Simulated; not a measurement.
# Moving the knobs of a GW run on Si3NiP4 (I-42m)

Aim: change settings of a G0W0 run on Si3NiP4 (I-42m) and see what moves.

Method: G0W0 on LDA, plane waves, PAW.

In doubt: one-shot GW on d or f shells is unsure, so the values of those runs are not to be relied on.

**1. Starting point**

It takes space group I-42m (No. 121, tetragonal). Conventional cell: a = 5.160 Å, b = 5.160 Å, c = 10.350 Å, α = 90.00°, β = 90.00°, γ = 90.00°. Si has 4 P at 2.24 Å nearest. Nearest to Si lie 4 P at 2.28 Å. Nearest to Ni lie 4 P at 2.16 Å. Nearest to P lie 1 Ni at 2.16 Å and 3 Si at 2.24 to 2.28 Å. Farther neighbours are not listed.

The cell and positions come from the Crystallography Open Database and are kept as given unless a step says otherwise. The default PAW set here is soft_2. Its files were made with PBE.

**2. The base run: 4×4×4 mesh, 507 empty bands, screening to 138 eV**

Now the one-shot GW correction: screening in the RPA, then the self-energy of the levels asked for.

Contents of input.yaml:

```yaml
crystal:
  lattice:
    - [-2.5799, 2.5799, 5.175]
    - [2.5799, -2.5799, 5.175]
    - [2.5799, 2.5799, -5.175]
  atoms:
    - { symbol: Si, position: [0.5, 0.5, 0.0] }
    - { symbol: Si, position: [0.25, 0.75, 0.5] }
    - { symbol: Si, position: [0.75, 0.25, 0.5] }
    - { symbol: Ni, position: [0.0, 0.0, 0.0] }
    - { symbol: P, position: [0.6386, 0.1242, 0.0] }
    - { symbol: P, position: [0.8758, 0.8758, 0.5144] }
    - { symbol: P, position: [0.1242, 0.6386, 0.0] }
    - { symbol: P, position: [0.3614, 0.3614, 0.4856] }
kpoints:
  mp_grid: { grid: [4, 4, 4] }
hamiltonian:
  xc: lda
scf:
  occupations: { method: fixed }
gw:
  n_empty_bands: 507
  ecut_chi: 138
  qp_bands: [v2, c2]
  qp_kpoints: band_edges
  screening: { model: contour_deformation }
```

Started as:

```
$ dft run input.yaml --threads 3 --pin off --max-ram 92160MiB --backend cuda --events-out ev --progress --plain --runs-dir out --devices 1 --max-vram 13GiB
```

Numbers of over 12 decimals in the logs are rounded to 6 here.

The log of the run:

```text
GPUs: using 1 of 1 available (devices: 1).
Engine: dft, x86_64-unknown-linux-gnu
Pseudopotentials: kind: paw
Pseudopotential: Si, paw, valence charge 4, recommended cutoff 420 eV (normal), Si.paw
Pseudopotential: Ni, paw, valence charge 18, recommended cutoff 420 eV (normal), Ni.paw
Pseudopotential: P, paw, valence charge 5, recommended cutoff 420 eV (normal), P.paw
Functional definition: SPW92
  exchange = slater_x
  correlation = pw_c
device memory: the entry about to start is reckoned to put 2.6 GiB on a device that reports 34.0 GiB free (of which the cap on the GPU budget leaves the run 13.0 GiB)
GPU FFT provider: cuFFT
GPU libraries: cuBLAS 13.8.2, cuFFT 12.4.0, cuSOLVER 12.3.4
Crystal: 8 atoms, lattice volume = 137.777 Å³
Basis set: ecut = 420 eV, 2705 PW (Γ)
Bands: 33, of which v1, the nominal top of the filled ones, is band 25 counted from 1 (24 counted from 0)
Symmetry: 8 space group operations
Space group: I-42m (ITA 121), of the structure as read, at distance tolerance 5.2e-5 Å
k-points: 13 of 64 (time reversal used)
Non-local potential: Si, projectors of the file, l = 0: 2, l = 1: 2, l = 2: 2
Non-local potential: Ni, projectors of the file, l = 0: 3, l = 1: 2, l = 2: 3, l = 3: 1
Non-local potential: P, projectors of the file, l = 0: 2, l = 1: 2, l = 2: 2
PAW form: soft (Blöchl's): semilocal exchange-correlation on the pseudo side does not see the compensation charge
PAW frozen core: Si, regenerated for the run's functional, and the local potential with it (the file was generated under x = pbe(κ = 0.804, μ = 0.219515), c = pbe(β = 0.066725))
PAW frozen core: Ni, regenerated for the run's functional, and the local potential with it (the file was generated under x = pbe(κ = 0.804, μ = 0.219515), c = pbe(β = 0.066725))
PAW frozen core: P, regenerated for the run's functional, and the local potential with it (the file was generated under x = pbe(κ = 0.804, μ = 0.219515), c = pbe(β = 0.066725))
PAW one-centre angular grid: Si, 110 points (default); XC on 64 Gauss nodes
PAW one-centre angular grid: Ni, 590 points (default); XC on 64 Gauss nodes
PAW one-centre angular grid: P, 110 points (default); XC on 64 Gauss nodes
Initial density: superposition of atomic densities (neutral atoms: chi_scale 0, normalization atom), corrected by the library's trained network
Initial wavefunctions: pseudopotential atomic-orbital guess
GPU buffer pool allocated for 91125 grid points (all kernels)
GPU transforms: local potential and band sums: pruned to the plane-wave sphere, on 45×45×45
Functional: x = slater, c = lda
SCF iter   1: F=—  HF=-10505.559935 eV  |F-HF|=—  |Δ(HF+E_count)|=         —  Δρ=8.50e-3  dr2=5.73e-2  ethr=1.77e-3  ⟨swp⟩=6.0  Hψ=1945  notcnv=0  defer=67
[...]
E_vxc        = -501.023981  (∫ρ·V_xc dr)
  E_paw        = -5182.016825  (= ΣΔE_a)
  E_vpaw       = -568.191516  (= ΣTr[D̂ρ^β])
  E_aug_tail   = 0.000434  (compensation charges beyond the density's cutoff)
  E_ewald      = -2830.754907
  E_core_change = 1.156519  (= ΣΔE_core)
  E_smearing   = -0.000000  (= −TS)
  E_closure    = -0.000000  (closes the sum)
  Σ components = -10505.548452   (vs F -10505.548452, Δ=0.00e0)
--- Band table (eV; the first three rows and the last of 13) ---
  k-point 0: bands = [... 21 lower, 6.9652, 8.1978, 8.6150, 8.6150, 9.1160, 9.3011, 10.7620, 10.7620, ... 4 higher]
  k-point 1: bands = [... 21 lower, 7.0118, 7.2460, 7.5608, 8.5054, 9.3967, 10.6293, 10.8382, 11.1324, ... 4 higher]
  k-point 2: bands = [... 21 lower, 7.0657, 7.8701, 8.2202, 8.3068, 9.3016, 9.9638, 10.1724, 11.1775, ... 4 higher]
  k-point 12: bands = [... 21 lower, 6.3747, 7.5892, 7.5892, 7.6803, 8.9090, 9.0048, 9.0048, 9.2245, ... 4 higher]
--- G₀W₀: contour deformation, 8 samples at zero and on the imaginary axis and 1 off it, 64 q-points, 507 empty bands' worth ---
  eigenvalues of the whole cell's RPA ε∞ on this k-mesh (on a slab, of 1 + 4πα/V) = 18.8763, 18.8763, 20.5474; static W/v taken at q = 0 is 0.051621
  bands read: the sum over 532 bands ends inside a degenerate multiplet in 1 slot, whose members it reads at an even weight; the widest, k=0: bands 532 to 533 (counted from 1) at 1/2 each
  gw.qp_kpoints: band_edges: 10 of 13 stored k-points solved, in 1 pass; an edge of the gap read off the rows below is read off those points alone
    valence top: of the k-points left out ik 4 came nearest to being solved in a further pass, in band 25 (counted from 1, as in the quasiparticle table): it holds the edge there only if its correction is more favourable than any solved in that band by at least 0.421 eV; those differ by 0.271 eV
    conduction bottom: of the k-points left out ik 11 came nearest to being solved in a further pass, in band 26 (counted from 1, as in the quasiparticle table): it holds the edge there only if its correction is more favourable than any solved in that band by at least 0.888 eV; those differ by 0.169 eV
    ik  band        ε_KS         Σx   Σc(E_QP)       V_xc       Z   E_QP_lin       E_QP  E_QP is
     0    24      8.6150   -23.4964     2.3728   -21.2316  0.7182     8.7228     8.7231  root
     0    25      8.6150   -23.4964     2.3728   -21.2316  0.7182     8.7228     8.7231  root
     0    26      9.1160   -18.4789    -1.6264   -20.5044  0.7262     9.5174     9.5151  root
     0    27      9.3011   -12.5424    -3.2849   -16.2206  0.7475     9.6974     9.6944  root
     1    24      7.5608   -26.1219     3.5628   -22.8229  0.6745     7.8219     7.8246  root
     1    25      8.5054   -23.5047     2.4858   -21.1320  0.7148     8.6182     8.6184  root
     1    26      9.3967   -10.0368    -3.7194   -14.0759  0.7531     9.7185     9.7163  root
     1    27     10.6293    -9.5474    -4.4131   -14.2917  0.7391    10.9632    10.9605  root
[...]
12    24      7.5892   -20.9874     2.5903   -18.4649  0.7008     7.6569     7.6571  root
    12    25      7.6803   -30.6169     4.4060   -26.5896  0.6606     8.0535     8.0590  root
    12    26      8.9090    -9.1674    -3.7144   -13.1641  0.7576     9.1928     9.1913  root
    12    27      9.0048   -15.5602    -2.3706   -18.3442  0.7347     9.4208     9.4181  root
[key lines of the parts left out:]
SCF converged after 8 iterations
Free energy (F): -10505.548452 eV
Fermi energy:    8.615041 eV
```

Elapsed: 41 s, on 1 × NVIDIA H100 80GB HBM3 (shared by 6 runs) with 3 threads of AMD EPYC 7R13 (Zen 3), shared host; peak memory 2 GiB; 68 s of CPU time.

Numbers from this step:

```
bands summed                                 : 532
RPA ε∞ on this mesh (eigenvalues)            : 18.88, 18.88, 20.55
plane waves in the screening matrix          : 485
q-points in the mesh                         : 64
G0W0 gap on the mesh                         : 0.4682 eV
k of the valence top                         : 0, 0, 0
k of the conduction bottom                   : -0.5, -0.5, -0.5
starting gap on the mesh                     : 0.2940 eV
Z at the valence top                         : 0.7182
Z at the conduction bottom                   : 0.7576
least direct G0W0 gap on the computed points : 0.7920 eV
```

The gap on the mesh goes from 0.29 eV to 0.47 eV, a correction of +0.17 eV. Between the two edge states, bare exchange in place of the xc potential would open the gap by 6.26 eV, and correlation takes back 6.09 eV.

**3. Variant: larger pair-density box**

Changes to input.yaml since step 2:

```diff
@@ -21,4 +21,4 @@
 gw:
-  n_empty_bands: 507
-  ecut_chi: 138
+  n_empty_bands: 312
+  ecut_chi: 100
   qp_bands: [v2, c2]
@@ -26 +26,2 @@
   screening: { model: contour_deformation }
+  ecutfock_ratio: 2
```

The log of the run:

```text
GPUs: using 1 of 1 available (devices: 1).
[...]
GPU FFT provider: cuFFT
GPU libraries: cuBLAS 13.8.2, cuFFT 12.4.0, cuSOLVER 12.3.4
Crystal: 8 atoms, lattice volume = 137.777 Å³
Basis set: ecut = 420 eV, 2705 PW (Γ)
Bands: 33, of which v1, the nominal top of the filled ones, is band 25 counted from 1 (24 counted from 0)
[... 1 set-up line as in the run before ...]
[...]
k-points: 13 of 64 (time reversal used)
[...]
GPU buffer pool allocated for 91125 grid points (all kernels)
[...]
SCF iter   1: F=—  HF=-10505.559935 eV  |F-HF|=—  |Δ(HF+E_count)|=         —  Δρ=8.50e-3  dr2=5.73e-2  ethr=1.77e-3  ⟨swp⟩=6.0  Hψ=1945  notcnv=0  defer=67
[...]
SCF iter   8: F=-10505.548452 eV  HF=-10505.548452 eV  |F-HF|=7.35e-9  |Δ(HF+E_count)|=   1.10e-7  Δρ=2.67e-6  dr2=7.10e-9  ethr=2.00e-10  ⟨swp⟩=11.7  Hψ=2537  notcnv=0
SCF 1 converged in 8 iterations: F = -10505.548452 eV  dr2 = 7.10e-9
[...]
NSCF: frozen V_eff on 13 k-points
[...]
G₀W₀ screening: q 1/13
[... further progress lines ...]
[...]
SCF converged after 8 iterations
Free energy (F): -10505.548452 eV
[...]
Internal energy: -10505.548452 eV  (E = F + TS)
E sigma→0 (E₀):  -10505.548452 eV
Fermi energy:    8.615041 eV
[...]
--- Band table (eV; the first three rows and the last of 13) ---
  k-point 0: bands = [... 21 lower, 6.9652, 8.1978, 8.6150, 8.6150, 9.1160, 9.3011, 10.7620, 10.7620, ... 4 higher]
  k-point 1: bands = [... 21 lower, 7.0118, 7.2460, 7.5608, 8.5054, 9.3967, 10.6293, 10.8382, 11.1324, ... 4 higher]
  k-point 2: bands = [... 21 lower, 7.0657, 7.8701, 8.2202, 8.3068, 9.3016, 9.9638, 10.1724, 11.1775, ... 4 higher]
  k-point 12: bands = [... 21 lower, 6.3747, 7.5892, 7.5892, 7.6803, 8.9090, 9.0048, 9.0048, 9.2245, ... 4 higher]
[...]
0    24      8.6150   -23.4964     2.4700   -21.2316  0.7197     8.8195     8.8203  root
     0    25      8.6150   -23.4964     2.4700   -21.2316  0.7197     8.8195     8.8203  root
     0    26      9.1160   -18.4789    -1.5500   -20.5044  0.7275     9.5958     9.5915  root
     0    27      9.3011   -12.5424    -3.2082   -16.2206  0.7484     9.7765     9.7711  root
     1    24      7.5608   -26.1219     3.6255   -22.8229  0.6764     7.8831     7.8872  root
     1    25      8.5054   -23.5047     2.5780   -21.1320  0.7163     8.7099     8.7107  root
     1    26      9.3967   -10.0368    -3.6430   -14.0759  0.7538     9.7964     9.7927  root
     1    27     10.6293    -9.5474    -4.3152   -14.2917  0.7397    11.0633    11.0584  root
[...]
12    24      7.5892   -20.9874     2.6640   -18.4649  0.7023     7.7301     7.7308  root
    12    25      7.6803   -30.6169     4.4687   -26.5896  0.6628     8.1144     8.1216  root
    12    26      8.9090    -9.1674    -3.6403   -13.1641  0.7582     9.2678     9.2653  root
    12    27      9.0048   -15.5602    -2.3068   -18.3442  0.7358     9.4866     9.4821  root
```

Run time: 25 s. Hardware: 1 × NVIDIA H100 80GB HBM3 (shared by 6 runs) with 3 threads; peak memory 1.5 GiB; 36 s of CPU time.

The G0W0 gap on the mesh is 0.445 eV.

Against the base:

| setting | base | variant |
| --- | --- | --- |
| empty bands | 507 | 312 |
| screening cutoff (eV) | 138 | 100 |
| ecutfock ratio | - | 2 |

| quantity | variant | base |
| --- | --- | --- |
| starting gap on the mesh | 0.294 | 0.294 |
| G0W0 gap on the mesh | 0.445 | 0.468 |
| least direct G0W0 gap on the computed points | 0.771 | 0.792 |
| Z at the valence top | 0.720 | 0.718 |
| Z at the conduction bottom | 0.758 | 0.758 |

**4. What came out**

```
base                    : 0.47 eV, 41 s
larger pair-density box : 0.45 eV, 25 s
```

**Reading.** Larger pair-density box: the gap moves by −0.02 eV. The variant differs from the base in empty bands, screening cutoff and ecutfock ratio together, so the change can't be laid to one of them. All runs here use a coarse mesh and modest cutoffs; they test settings and are not final values. The 4×4×4 mesh is coarse for this cell (its supercell is 25 Å along the shortest edge). The RPA ε∞ on it, from the LDA start, is 18.88 and 20.55; such meshes misread the long-range screening, most where the gap is narrow. The runs have no spin polarisation. For a closed low-spin shell that is the natural state; where a d or f shell is open it is a constraint, and the gap is then not the crystal's own. With d states at the gap, one-shot GW leans hard on its start.

[Paths, hosts, dates, memory and timing lines, banners, echoed tables and standing remarks are left out of the program output.]

[Logs are printed without paths, hosts, clocks, repeated set-up lines and the standing remarks that a program may print on its own settings, such as how far it seeks lower states.]

[Runs of the session that timed out or met a known fault of the program may be left out.]

[Cells called generated may have been cut or substituted from an entry of the Crystallography Open Database or the Materials Project.]

[Hosts, paths, dates, database ids (printed as entryN), source tags and the programs' standing remarks are cut or masked in the printed files.]
